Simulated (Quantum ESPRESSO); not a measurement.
# Angle-resolved view of monolayer BaBiClO2, part 2 of 12

Aim: the bands that angle-resolved photoemission would see on monolayer BaBiClO2, and the vacuum level.

Quantum ESPRESSO 7.5; DFT, PBEsol, plane waves, norm-conserving PseudoDojo pseudopotentials, scalar-relativistic (the session's first sound run).

So far, gap on the k-mesh (eV): step 2 (the crystal that the slab is cut from) 1.50.

## 3. Relaxing the atoms

System of this step: BaBiClO2. The cell holds 5 atoms: 1 Cl, 1 Ba, 2 O and 1 Bi. Cell: a = 4.097 Å, b = 4.097 Å, c = 19.255 Å, α = 90.0°, β = 90.0°, γ = 90.0°. It derives from BaBiClO2. How the cell was made: sheets cut from a layered crystal; 1 sheet. Regions: L1, 1 atom (1 Cl); L2, 1 atom (1 Ba); L3, 2 atoms (2 O); rest, 1 atom (1 Bi). Vacuum lies along c.

Levels and vacuum steps follow bond lengths, so the atoms are relaxed first. A dipole correction cancels the field between unlike faces. A dispersion term is on.

The input, relax.in:

```
&control
  calculation = 'relax'
  prefix = 'pes'
  outdir = './tmp'
  pseudo_dir = './pp'
  tprnfor = .true.
  nstep = 45
  forc_conv_thr = 0.00117
  tefield = .true.
  dipfield = .true.
/
&system
  ibrav = 0
  nat = 5
  ntyp = 4
  ecutwfc = 84.0
  ecutrho = 336.0
  occupations = 'smearing'
  nbnd = 30
  smearing = 'fd'
  degauss = 0.00147
  vdw_corr = 'dft-d3'
  dftd3_version = 4
  edir = 3
  emaxpos = 0.98
  eopreg = 0.04
  eamp = 0.0
/
&electrons
  conv_thr = 5e-09
  mixing_beta = 0.3
  electron_maxstep = 120
  mixing_mode = 'local-TF'
/
&ions
/
ATOMIC_SPECIES
Cl 35.4500 Cl.upf
Ba 137.3270 Ba.upf
O 15.9990 O.upf
Bi 208.9804 Bi.upf
CELL_PARAMETERS angstrom
 4.096524000 0.000000000 0.000000000
 0.000000000 4.096524000 0.000000000
 0.000000000 0.000000000 19.255403172
ATOMIC_POSITIONS crystal
Cl 0.000000000 0.000000000 0.610498937
Ba 0.500000000 0.500000000 0.525289693
O 0.500000000 0.000000000 0.438804687
O 0.000000000 0.500000000 0.438804687
Bi 0.000000000 0.000000000 0.389501063
K_POINTS automatic
6 6 1 0 0 0
```

On the command line:

```
> OMP_NUM_THREADS=1 mpirun -n 8 pw.x -nk 4 -in relax.in > relax.out
```

Output:

```text
[banner, memory and clock lines left out]
Program PWSCF v.7.5 starts

          URL

     Presently no symmetry can be used with electric field

     bravais-lattice index     =            0
     lattice parameter (alat)  =       7.7413  a.u.
     unit-cell volume          =    2180.6212 (a.u.)^3
     number of atoms/cell      =            5
     number of atomic types    =            4
     number of electrons       =        44.00
     number of Kohn-Sham states=           30
     kinetic-energy cutoff     =      84.0000  Ry
     charge density cutoff     =     336.0000  Ry
     scf convergence threshold =      5.0E-09
     mixing beta               =       0.3000
     number of iterations used =            8  local-TF  mixing
     energy convergence thresh.=      1.0E-04
     force convergence thresh. =      1.2E-03
     Exchange-correlation= PBESOL
                           (   1   4  10   8   0   0   0)
     nstep                     =           45

     celldm(1)=   7.741308  celldm(2)=   0.000000  celldm(3)=   0.000000
     celldm(4)=   0.000000  celldm(5)=   0.000000  celldm(6)=   0.000000

     crystal axes: (cart. coord. in units of alat)
               a(1) = (   1.000000   0.000000   0.000000 )
               a(2) = (   0.000000   1.000000   0.000000 )
               a(3) = (   0.000000   0.000000   4.700425 )

     reciprocal axes: (cart. coord. in units 2 pi/alat)
               b(1) = (  1.000000  0.000000  0.000000 )
               b(2) = (  0.000000  1.000000  0.000000 )
               b(3) = (  0.000000  0.000000  0.212747 )

     PseudoPot. # 1 for Cl read from file:
     ./pp/Cl.upf
     Pseudo is Norm-conserving + core correction, Zval =  7.0
     Generated using ONCVPSP code by D. R. Hamann
     Using radial grid of 1028 points,  6 beta functions with:
                l(1) =   0
                l(2) =   0
                l(3) =   1
                l(4) =   1
                l(5) =   2
                l(6) =   2

     PseudoPot. # 2 for Ba read from file:
     ./pp/Ba.upf
     Pseudo is Norm-conserving + core correction, Zval = 10.0
     Generated using ONCVPSP code by D. R. Hamann
     Using radial grid of 1936 points,  6 beta functions with:
                l(1) =   0
                l(2) =   0
                l(3) =   1
                l(4) =   1
                l(5) =   2
                l(6) =   2

     PseudoPot. # 3 for O  read from file:
     ./pp/O.upf
     Pseudo is Norm-conserving + core correction, Zval =  6.0
     Generated using ONCVPSP code by D. R. Hamann
     Using radial grid of  936 points,  5 beta functions with:
                l(1) =   0
                l(2) =   0
                l(3) =   1
                l(4) =   1
                l(5) =   2

     PseudoPot. # 4 for Bi read from file:
     ./pp/Bi.upf
     Pseudo is Norm-conserving + core correction, Zval = 15.0
     Generated using ONCVPSP code by D. R. Hamann
     Using radial grid of 1472 points,  6 beta functions with:
                l(1) =   0
                l(2) =   0
                l(3) =   1
                l(4) =   1
                l(5) =   2
                l(6) =   2

     atomic species   valence    mass     pseudopotential
     Cl                7.00    35.45000     Cl( 1.00)
     Ba               10.00   137.32700     Ba( 1.00)
     O                 6.00    15.99900     O ( 1.00)
     Bi               15.00   208.98040     Bi( 1.00)

     No symmetry found

   Cartesian axes

     site n.     atom                  positions (alat units)
         1        Cl     tau(   1) = (   0.0000000   0.0000000   2.8696044  )
         2        Ba     tau(   2) = (   0.5000000   0.5000000   2.4690847  )
         3        O      tau(   3) = (   0.5000000   0.0000000   2.0625685  )
         4        O      tau(   4) = (   0.0000000   0.5000000   2.0625685  )
         5        Bi     tau(   5) = (   0.0000000   0.0000000   1.8308205  )

     DFT-D3 Dispersion Correction (3-body terms):
       Reference C6 values for interpolation:

         atom   Coordination number   C6
         O          0.000            31.01
         O          0.993            25.63
         O          1.989            20.74
         Cl         0.000           184.69
         Cl         0.997           180.80
         Ba         0.000         11453.98
         Ba         0.980          8343.57
         Ba         1.847          1433.10
         Bi         0.000          1235.06
         Bi         0.982          1188.09
         Bi         1.966          1132.10
         Bi         2.950          1067.76

       Values used:

         atom   Coordination number  R0_AB[au]  C6      C8
         Cl         3.384            2.933    180.80   7543.49
         Ba        14.062            4.896   1433.10 443516.35
         O          3.845            2.345     20.74    418.58
         O          3.845            2.345     20.74    418.58
         Bi         7.343            3.890   1067.76 147315.96

         Molecular C6 ( Ry / a.u.^6 ) =      8448.24

     number of k points=    20  Fermi-Dirac smearing, width (Ry)=  0.0015
                       cart. coord. in units 2pi/alat
        k(    1) = (   0.0000000   0.0000000   0.0000000), wk =   0.0555556
        k(    2) = (   0.0000000   0.1666667   0.0000000), wk =   0.1111111
        k(    3) = (   0.0000000   0.3333333   0.0000000), wk =   0.1111111
        k(    4) = (   0.0000000  -0.5000000   0.0000000), wk =   0.0555556
        k(    5) = (   0.1666667   0.0000000   0.0000000), wk =   0.1111111
        k(    6) = (   0.1666667   0.1666667   0.0000000), wk =   0.1111111
        k(    7) = (   0.1666667   0.3333333   0.0000000), wk =   0.1111111
        k(    8) = (   0.1666667  -0.5000000   0.0000000), wk =   0.1111111
        k(    9) = (   0.1666667  -0.3333333   0.0000000), wk =   0.1111111
        k(   10) = (   0.1666667  -0.1666667   0.0000000), wk =   0.1111111
        k(   11) = (   0.3333333   0.0000000   0.0000000), wk =   0.1111111
        k(   12) = (   0.3333333   0.1666667   0.0000000), wk =   0.1111111
        k(   13) = (   0.3333333   0.3333333   0.0000000), wk =   0.1111111
        k(   14) = (   0.3333333  -0.5000000   0.0000000), wk =   0.1111111
        k(   15) = (   0.3333333  -0.3333333   0.0000000), wk =   0.1111111
        k(   16) = (   0.3333333  -0.1666667   0.0000000), wk =   0.1111111
        k(   17) = (  -0.5000000   0.0000000   0.0000000), wk =   0.0555556
        k(   18) = (  -0.5000000   0.1666667   0.0000000), wk =   0.1111111
        k(   19) = (  -0.5000000   0.3333333   0.0000000), wk =   0.1111111
[...]
k = 0.1667-0.3333 0.0000 ( 28327 PWs)   bands (ev):

[...]
k = 0.1667-0.1667 0.0000 ( 28350 PWs)   bands (ev):

[...]
k = 0.3333 0.0000 0.0000 ( 28366 PWs)   bands (ev):

[...]
k = 0.3333 0.1667 0.0000 ( 28327 PWs)   bands (ev):

[...]
k = 0.3333 0.3333 0.0000 ( 28324 PWs)   bands (ev):

[...]
3.4950   4.9199   5.1634   5.7549   6.3368   6.4870

          k = 0.3333-0.5000 0.0000 ( 28322 PWs)   bands (ev):

[...]
3.8690   5.3226   5.4562   5.7570   6.2519   6.6787

          k = 0.3333-0.3333 0.0000 ( 28324 PWs)   bands (ev):

[...]
3.4950   4.9199   5.1634   5.7549   6.3368   6.4870

          k = 0.3333-0.1667 0.0000 ( 28327 PWs)   bands (ev):

[...]
4.1078   4.5496   4.7211   5.3399   5.5551   5.9111

          k =-0.5000 0.0000 0.0000 ( 28362 PWs)   bands (ev):

[...]
4.3631   4.9061   5.1244   5.2540   5.3539   6.2129

          k =-0.5000 0.1667 0.0000 ( 28358 PWs)   bands (ev):

[...]
-14.8379 -11.5303 -11.4442 -11.2931 -10.4435  -4.6455  -3.7202  -3.5324
    -3.3219  -2.9867  -2.5295  -2.4131  -1.7259  -1.5815   2.4499   2.7941
     4.2845   4.6784   5.1583   5.4155   5.5567   6.2775

          k =-0.5000 0.3333 0.0000 ( 28322 PWs)   bands (ev):

   -26.1910 -23.1201 -23.1166 -23.0546 -22.9591 -22.8935 -17.3823 -17.2760
   -14.6952 -11.7054 -11.6743 -11.4190 -11.2769  -4.1491  -3.5962  -3.1702
    -3.1027  -2.8441  -2.8263  -2.3268  -2.0511  -1.2237   2.7151   3.1030
     3.8690   5.3226   5.4562   5.7570   6.2519   6.6787

          k =-0.5000-0.5000 0.0000 ( 28280 PWs)   bands (ev):

   -26.1767 -23.1203 -23.1203 -23.0518 -22.9358 -22.8964 -17.2873 -17.2873
   -14.6177 -11.7560 -11.7560 -11.6990 -11.5104  -3.5034  -3.4155  -3.4155
    -3.2147  -2.8848  -2.8848  -2.4526  -1.9994  -1.0198   2.8705   2.8705
     4.3829   5.4663   5.6940   5.9273   6.6504   6.6504

     the Fermi energy is    -0.4222 ev

!    total energy              =    -319.11403071 Ry
     estimated scf accuracy    <          5.8E-10 Ry
     smearing contrib. (-TS)   =      -0.00000000 Ry
     internal energy E=F+TS    =    -319.11403071 Ry

     The total energy is F=E-TS. E is the sum of the following terms:
     one-electron contribution =   -1412.93849459 Ry
     hartree contribution      =     718.31918979 Ry
     xc contribution           =     -81.70653126 Ry
     ewald contribution        =     457.26138954 Ry
     DFT-D3 Dispersion         =      -0.05046151 Ry
     electric field correction =       0.00087731 Ry

     convergence has been achieved in  14 iterations

     Forces acting on atoms (cartesian axes, Ry/au):

     atom    1 type  1   force =     0.00000001   -0.00000003    0.00040804
     atom    2 type  2   force =    -0.00000001    0.00000002   -0.01820760
     atom    3 type  3   force =    -0.00000001    0.00000001    0.00593796
     atom    4 type  3   force =    -0.00000001   -0.00000003    0.00593785
     atom    5 type  4   force =     0.00000002    0.00000003    0.00592375

     Total force =     0.020912     Total SCF correction =     0.000046
     Energy error            =      2.2E-03 Ry
     Gradient error          =      1.8E-02 Ry/Bohr

     number of scf cycles    =   8
     number of bfgs steps    =   7

     energy             old  =    -319.1118519127 Ry
     energy             new  =    -319.1140307111 Ry

     CASE: energy            _new < energy            _old

     new trust radius        =       0.0591457575 bohr
     new conv_thr            =       0.0000000008 Ry

ATOMIC_POSITIONS (crystal)
Cl              -0.0000000235       -0.0000000295        0.5912501822
Ba               0.5000000243        0.5000000093        0.5319710163
O                0.4999999964       -0.0000000006        0.4412961459
O                0.0000000191        0.5000000259        0.4412961592
Bi              -0.0000000163       -0.0000000052        0.3970855635

     XML data file
     NEW-OLD atomic charge density approx. for the potential

     negative rho (up, down):  1.196E-05 0.000E+00

     Adding external electric field

     Computed dipole along edir(3) :
        Dipole               -0.3905 Ry au,         -0.9925 Debye
        Dipole field         -0.0023 Ry au,

        Potential amp.        0.1572 Ry
        Total length         34.9319 bohr

     per-process dynamical memory:   145.3 Mb

     Self-consistent Calculation

     iteration #  1     ecut=    84.00 Ry     beta= 0.30
     Davidson diagonalization with overlap
     ethr =  1.00E-06,  avg # of iterations =  7.1

     negative rho (up, down):  1.391E-06 0.000E+00

     Adding external electric field

     Computed dipole along edir(3) :
        Dipole               -0.3905 Ry au,         -0.9925 Debye
        Dipole field         -0.0023 Ry au,

        Potential amp.        0.1572 Ry
        Total length         34.9319 bohr

     total energy              =    -319.11472365 Ry
     estimated scf accuracy    <       0.00067486 Ry

     iteration #  2     ecut=    84.00 Ry     beta= 0.30
     Davidson diagonalization with overlap
     ethr =  1.53E-06,  avg # of iterations =  1.1

     Adding external electric field

     Computed dipole along edir(3) :
        Dipole               -0.3906 Ry au,         -0.9928 Debye
        Dipole field         -0.0023 Ry au,

        Potential amp.        0.1573 Ry
        Total length         34.9319 bohr

     total energy              =    -319.11456977 Ry
     estimated scf accuracy    <       0.00042702 Ry

     iteration #  3     ecut=    84.00 Ry     beta= 0.30
     Davidson diagonalization with overlap
     ethr =  9.70E-07,  avg # of iterations =  5.1

     Adding external electric field

     Computed dipole along edir(3) :
        Dipole               -0.3911 Ry au,         -0.9941 Debye
        Dipole field         -0.0023 Ry au,

        Potential amp.        0.1575 Ry
        Total length         34.9319 bohr

     total energy              =    -319.11462035 Ry
     estimated scf accuracy    <       0.00007078 Ry

     iteration #  4     ecut=    84.00 Ry     beta= 0.30
     Davidson diagonalization with overlap
     ethr =  1.61E-07,  avg # of iterations =  1.4

     Adding external electric field

     Computed dipole along edir(3) :
        Dipole               -0.3921 Ry au,         -0.9965 Debye
        Dipole field         -0.0023 Ry au,

        Potential amp.        0.1579 Ry
        Total length         34.9319 bohr

     total energy              =    -319.11461498 Ry
     estimated scf accuracy    <       0.00004565 Ry

     iteration #  5     ecut=    84.00 Ry     beta= 0.30
     Davidson diagonalization with overlap
     ethr =  1.04E-07,  avg # of iterations =  3.0

     Adding external electric field

     Computed dipole along edir(3) :
        Dipole               -0.3943 Ry au,         -1.0022 Debye
        Dipole field         -0.0023 Ry au,

        Potential amp.        0.1587 Ry
        Total length         34.9319 bohr

     total energy              =    -319.11461187 Ry
     estimated scf accuracy    <       0.00002230 Ry

     iteration #  6     ecut=    84.00 Ry     beta= 0.30
     Davidson diagonalization with overlap
     ethr =  5.07E-08,  avg # of iterations =  1.8

     negative rho (up, down):  4.406E-08 0.000E+00

     Adding external electric field

     Computed dipole along edir(3) :
        Dipole               -0.3959 Ry au,         -1.0064 Debye
        Dipole field         -0.0023 Ry au,

        Potential amp.        0.1594 Ry
        Total length         34.9319 bohr

     total energy              =    -319.11461228 Ry
     estimated scf accuracy    <       0.00000702 Ry

     iteration #  7     ecut=    84.00 Ry     beta= 0.30
     Davidson diagonalization with overlap
     eth
```

Wall time 13 min (8 MPI ranks of Arm Neoverse V1, shared host).

Step by step:

```
step  energy less that of the first step (eV)  largest force (eV/Å)
   1                                   0.0000                1.4525
   2                                  -0.1121                0.9849
   3                                  -0.1879                0.8217
   4                                  -0.2324                0.6192
   5                                  -0.2525                0.4909
   6                                  -0.2746                0.4719
   7                                  -0.3048                0.4931
   8                                  -0.3344                0.4681
   9                                  -0.3423                0.3159
  10                                  -0.3471                0.2155
  11                                  -0.3492                0.1166
  12                                  -0.3497                0.0339
  13                                  -0.3498                0.0069
```

The atoms that moved most (Å):

```
atom     dx     dy      dz  length
 Cl1  0.000  0.000  -0.375   0.375
 Bi5  0.000  0.000   0.170   0.170
 Ba2  0.000  0.000   0.099   0.099
  O4  0.000  0.000   0.053   0.053
  O3  0.000  0.000   0.053   0.053
```

Numbers from this step:

```
free energy       : -4341.7829 eV
Fermi energy      : -0.5702 eV
gap on the k-mesh : 1.202 eV
```

The relaxation ends 70 meV an atom lower, with a largest force of 0.0069 eV/Å.

(Part 2 of 12 ends here.)

[Logs are printed without paths, hosts, clocks, repeated set-up lines and the standing remarks that a program may print on its own settings, such as how far it seeks lower states.]

[Hosts, paths, dates, database ids (printed as entryN), source tags and the programs' standing remarks are cut or masked in the printed files.]

[Maps of the electrostatic potential energy from the unnamed code leave out the sawtooth potential of an applied field or a dipole correction, so their vacuum need not be flat; work functions include it.]
